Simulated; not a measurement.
# Monolayer T-MnO2: surface electronic structure, part 3 of 4

Aim: the bands that angle-resolved photoemission would see on monolayer T-MnO2, and the vacuum level.

DFT, LDA+U, plane-wave PAW, default files, scalar-relativistic.

So far, gap on the k-mesh (eV): step 2 (the crystal that the slab is cut from) 1.83.

## Step 4: Bands by layer (continued)

Peaks of A(k,E) at the labelled points: for each region the eleven nearest the zero at most, each over 6 % of that point's highest, and the highest may be left out; weight and spread sum the levels within three half widths or 0.3 eV, so near peaks share levels. Peaks of the spectral function, the first 40 of 93 rows:

```
point  weight on  E (eV)  A (1/eV)  weight near the peak  rms spread of levels (eV)
    K      total   -4.35     18.74                     3                      0.004
    K      total   -3.99     6.726                     1                          0
    K      total   -3.27     8.347                     3                      0.058
    K      total   -3.15     13.63                     3                      0.058
    K      total   -1.99     11.43                     4                      0.085
    K      total   -1.83     13.69                     4                      0.085
    K      total   -0.79     12.73                     2                          0
    K      total    2.75     12.86                     2                          0
    K      total    3.15     6.558                     1                          0
    K      total    3.75     12.74                     2                          0
    K      total    5.03     12.77                     2                          0
    K        top   -6.11     0.218                 0.034                          0
    K        top   -4.35     0.545                 0.087                      0.004
    K        top   -3.99     0.189                 0.028                          0
    K        top   -3.15     0.518                 0.083                      0.018
    K        top   -1.99     0.477                 0.243                      0.078
    K        top   -1.83     1.105                 0.243                      0.078
    K        top   -0.79     0.665                 0.104                          0
    K        top    2.75     0.383                  0.06                          0
    K        top    3.75     0.169                 0.027                          0
    K        top    5.03     0.183                 0.029                          0
    K     middle   -4.35     15.74                  2.52                      0.004
    K     middle   -3.99     5.646                 0.839                          0
    K     middle   -3.27     7.848                 2.608                       0.06
    K     middle   -3.15     11.22                 2.608                       0.06
    K     middle   -1.99     8.949                 2.869                      0.085
    K     middle   -1.83     8.878                 2.869                      0.085
    K     middle   -0.79     9.852                 1.548                          0
    K     middle    2.75     11.27                 1.752                          0
    K     middle    3.15     6.309                 0.965                          0
    K     middle    3.75     12.08                 1.896                          0
    K     middle    5.03        12                  1.88                          0
    Γ      total   -5.83     12.79                     2                          0
    Γ      total   -4.09     15.07                     3                      0.032
    Γ      total   -3.35     12.69                     2                          0
    Γ      total   -0.93     11.14                     2                      0.021
    Γ      total   -0.53     17.87                     4                      0.034
    Γ      total   -0.49     17.79                     4                      0.034
    Γ      total   -0.15     6.915                     1                          0
    Γ      total    2.73      12.7                     2                          0
```

The DOS has structure finer than the step of the table below, so its rows give means over 1 eV, whole bins alone (the curve runs from -20.3 to 10.1 eV). Peaks (eV: height): total -16.5: 5.42, -4.2: 4.59, -3.8: 4.08, 3.5: 4.14; O 2p -4.2: 2.38, -1.9: 2.40, -1.0: 2.75, -0.4: 3.17; Mn 3d -4.2: 2.02, -3.8: 1.57, 3.5: 3.15, 5.1: 2.14; O 2s -16.5: 4.82; Mn 4p* 8.6: 0.611, 9.2: 0.904, 9.6: 1.16.

* holds the states left over by the projection beside any projected weight of its own. DOS against E, zero at the valence-band maximum; means over each step; values in states/eV/cell:

```
E (eV)   total     O 2p    Mn 3d     O 2s   Mn 4p*    Mn 4s
   -19  0.0330  0.00110   5.2e-4   0.0200   3.4e-5   0.0113
   -18   0.619   0.0218  0.00894    0.426  0.00372    0.158
   -17    2.14   0.0452    0.164     1.82   0.0151   0.0924
   -16    1.21  0.00639   0.0924     1.10  0.00650   6.9e-4
   -15       0        0        0        0        0        0
   -14       0        0        0        0        0        0
   -13       0        0        0        0        0        0
   -12       0        0        0        0        0        0
   -11       0        0        0        0        0        0
   -10       0        0        0        0        0        0
    -9       0        0        0        0        0        0
    -8  3.8e-5   1.5e-5   2.1e-5        0        0   1.1e-6
    -7   0.437    0.167    0.254  0.00633  0.00255  0.00722
    -6    1.08    0.400    0.650   0.0161  0.00743  0.00445
    -5    1.75    0.910    0.770   0.0232   0.0118   0.0301
    -4    3.51     1.95     1.42   0.0690   0.0346   0.0423
    -3    1.68    0.999    0.609   0.0374   0.0160   0.0152
    -2    2.57     1.82    0.633   0.0531   0.0314   0.0339
    -1    2.52     2.03    0.408   0.0424   0.0339  0.00929
     0    1.46     1.24    0.193  0.00782   0.0160  0.00116
     1       0        0        0        0        0        0
     2   0.179   0.0820   0.0831   0.0107  0.00287   2.3e-4
     3    3.18     1.04     2.04   0.0627   0.0281  0.00825
     4    1.65    0.269     1.36  0.00215  0.00996  0.00424
     5    1.81    0.566     1.15   0.0726   0.0228  0.00158
     6   0.190   0.0752    0.113   4.5e-4  0.00112   5.1e-5
     7  1.2e-4        0        0   2.5e-5   4.8e-5   4.8e-5
     8   0.202  0.00418   2.2e-4   0.0252    0.115   0.0572
     9   0.747   0.0111  0.00169   0.0310    0.608   0.0947
```

Sums over each group's atoms; a table of it gives point samples, which can step over narrow peaks. DOS of the group against E, zero at the valence-band maximum; values in states/eV:

```
E (eV)  layer 2: Mn 3d  layer 1: O 2p  layer 3: O 2p  layer 2: Mn 4s  layer 1: O 2s  layer 3: O 2s
   -20               0              0              0               0              0              0
   -18         0.00789         0.0110         0.0110           0.165          0.211          0.211
   -16          0.0118         1.3e-4         1.3e-4          1.2e-5          0.172          0.172
   -14               0              0              0               0              0              0
   -12               0              0              0               0              0              0
   -10               0              0              0               0              0              0
    -8               0              0              0               0              0              0
    -6           0.629          0.190          0.190         0.00333        0.00847        0.00847
    -4            1.32           1.03           1.03          0.0459         0.0338         0.0338
    -2           0.708           1.08           1.08          0.0306         0.0353         0.0353
     0           0.218          0.542          0.542          8.3e-4        0.00317        0.00317
     2         0.00203         9.4e-4         9.4e-4          8.7e-6         1.3e-4         1.3e-4
     4            1.15          0.106          0.106         0.00370         8.4e-4         8.4e-4
     6          8.3e-4         3.0e-4         3.0e-4               0              0              0
     8          1.5e-4        0.00225        0.00225          0.0775         0.0182         0.0182
```

Simulated valence spectra by photon energy, shown to 13 eV, since a deeper line would dwarf them at some energies; the 100 % can be that line's tail at the edge; this run's widths, added to any smearing of the DOS itself: Gaussian 0.1 eV, Lorentzian 0.2 eV plus 0.08 an eV of depth. Intensity against binding energy, zero at the valence-band maximum; values in % of the maximum within 13 eV:

```
binding energy (eV)  60 eV  150 eV  1486.7 eV  9251.7 eV
               -1.0   3.62    3.07       3.20       4.22
               -0.5   7.30    5.92       5.61       6.21
                0.0   47.6    36.4       30.2       23.0
                0.5   91.9    68.5       56.6       46.5
                1.0   86.8    67.6       60.8       62.0
                1.5   66.1    55.0       53.2       63.8
                2.0   85.3    73.4       71.3       83.0
                2.5   69.8    62.7       60.3       65.2
                3.0   57.4    55.8       55.9       57.3
                3.5   87.9    88.0       89.3       90.1
                4.0   99.9    99.9       99.5       99.4
                4.5   82.1    82.9       81.7       79.7
                5.0   58.3    60.9       60.5       58.5
                5.5   43.7    48.0       48.6       44.2
                6.0   35.4    40.5       41.4       34.5
                6.5   28.5    33.0       34.0       29.3
                7.0   17.1    19.7       21.0       21.7
                7.5   7.86    8.95       10.5       13.7
                8.0   4.23    4.80       6.48       10.9
                8.5   2.85    3.26       5.15       10.4
                9.0   2.16    2.50       4.66       10.8
                9.5   1.75    2.09       4.55       11.7
               10.0   1.51    1.85       4.69       13.0
               10.5   1.36    1.73       5.05       14.7
               11.0   1.27    1.70       5.61       17.1
               11.5   1.25    1.74       6.43       20.2
               12.0   1.28    1.87       7.58       24.3
               12.5   1.37    2.09       9.21       30.0
```

Maxima picked by a test of local sharpness, so broad peaks and shoulders can be missing; peaks within 0.45 eV of a curve's cut are left out. Valence peaks, by row:

```
photon energy (eV)  binding energy (eV)  height (% of the maximum within 13 eV)  main shell  its share (%)
                60                16.61                                   21.67        O 2s          78.68
                60                3.956                                     100        O 2p          55.82
                60                2.006                                   85.84        O 2p          71.14
                60                1.006                                    87.3        O 2p          80.04
                60               0.4057                                   94.37        O 2p          84.68
               150                16.61                                   39.62        O 2s          84.26
               150                4.106                                     100       Mn 3d          65.46
               150                2.006                                   73.86        O 2p          49.07
               150                1.056                                   68.11        O 2p          60.63
               150               0.4557                                   69.55        O 2p          67.58
              1487                16.61                                   217.5        O 2s          96.06
              1487                3.856                                     100       Mn 3d          64.32
              1487                2.006                                   71.69       Mn 3d           49.6
              1487                1.056                                   61.72        O 2p          42.18
              1487               0.4557                                   56.94        O 2p          52.04
              9252                16.61                                   730.5        O 2s          95.81
              9252                3.906                                     100        O 2s          41.29
              9252                1.956                                   83.45        O 2s          44.96
              9252                1.156                                   65.18        O 2s          49.81
```

From the valence-band maximum. Planar mean, electrostatic potential against z:

```
z (Å)  planar mean, electrostatic potential (eV)
  0.0                                       8.71
  0.5                                       8.71
  1.0                                       8.71
  1.5                                       8.71
  2.0                                       8.71
  2.5                                       8.71
  3.0                                       8.71
  3.5                                       8.71
  4.0                                       8.71
  4.5                                       8.71
  5.0                                       8.71
  5.5                                       8.69
  6.0                                       8.60
  6.5                                       8.01
  7.0                                       2.97
  7.5                                      -6.57
  8.0                                      -12.5
  8.5                                      -14.7
  9.0                                      -11.6
  9.5                                      -4.98
 10.0                                       5.08
 10.5                                       8.22
 11.0                                       8.64
 11.5                                       8.70
 12.0                                       8.71
 12.5                                       8.71
 13.0                                       8.71
 13.5                                       8.71
 14.0                                       8.71
 14.5                                       8.71
 15.0                                       8.71
 15.5                                       8.71
 16.0                                       8.71
 16.5                                       8.71
```

The intensity has structure finer than the step of the table below, so its rows give means over 1 eV, whole bins alone (the curve runs from -20.3 to 1.47 eV). Peaks (eV: height): O K -3.9: 69.8, -2.0: 76.0, -0.4: 99.7; O K, E along x -4.0: 84.1, -2.0: 79.5; O K, E along y -4.0: 84.1, -2.0: 79.5; O K, E along z -2.1: 69.7, -0.3: 167; Mn L-alpha -4.0: 99.9.

Shapes are the site's partial DOS without matrix elements, which overweights lines from ligand s bands. The intensity by emission energy less the core level's binding energy, zero at the valence-band maximum; means over each step; values in % of the unpolarised maximum:

```
emission energy less the core level's binding energy (eV)    O K  O K, E along x  O K, E along y  O K, E along z  Mn L-alpha
                                                      -19  0.367           0.182           0.182           0.737        1.37
                                                      -18  0.742           0.325           0.325            1.58        3.11
                                                      -17   1.01           0.455           0.455            2.12        7.11
                                                      -16  0.650           0.334           0.334            1.28        6.15
                                                      -15  0.348           0.256           0.256           0.534        2.44
                                                      -14  0.295           0.268           0.268           0.350        1.35
                                                      -13  0.315           0.317           0.317           0.313        1.09
                                                      -12  0.376           0.398           0.398           0.334        1.11
                                                      -11  0.485           0.527           0.527           0.400        1.33
                                                      -10  0.676           0.749           0.749           0.531        1.83
                                                       -9   1.06            1.19            1.19           0.802        2.98
                                                       -8   2.25            2.56            2.56            1.62        6.82
                                                       -7   8.35            9.51            9.51            6.02        25.1
                                                       -6   17.8            19.8            19.8            13.7        49.3
                                                       -5   37.5            45.3            45.3            21.9        68.3
                                                       -4   65.7            78.5            78.5            40.1        95.8
                                                       -3   47.9            54.5            54.5            34.6        62.4
                                                       -2   68.1            71.6            71.6            61.0        51.7
                                                       -1   80.8            62.1            62.1             118        37.6
                                                        0   50.6            30.5            30.5            90.8        19.6
```

Measured cost: 13 s on 2 threads of Arm Neoverse V2, shared host (SCF, states at listed k-points, fields at the nuclei and DOS, LDA+U, spin-polarised, MnO2, 3 atoms, k-mesh 12×12×1, cutoff 420 eV).

(Continued in part 4 of 4.)

[Logs are printed without paths, hosts, clocks, repeated set-up lines and the standing remarks that a program may print on its own settings, such as how far it seeks lower states.]

[Hosts, paths, dates, database ids (printed as entryN), source tags and the programs' standing remarks are cut or masked in the printed files.]

[Maps of the electrostatic potential energy from the program leave out the sawtooth potential of an applied field or a dipole correction, so their vacuum need not be flat; work functions include it.]
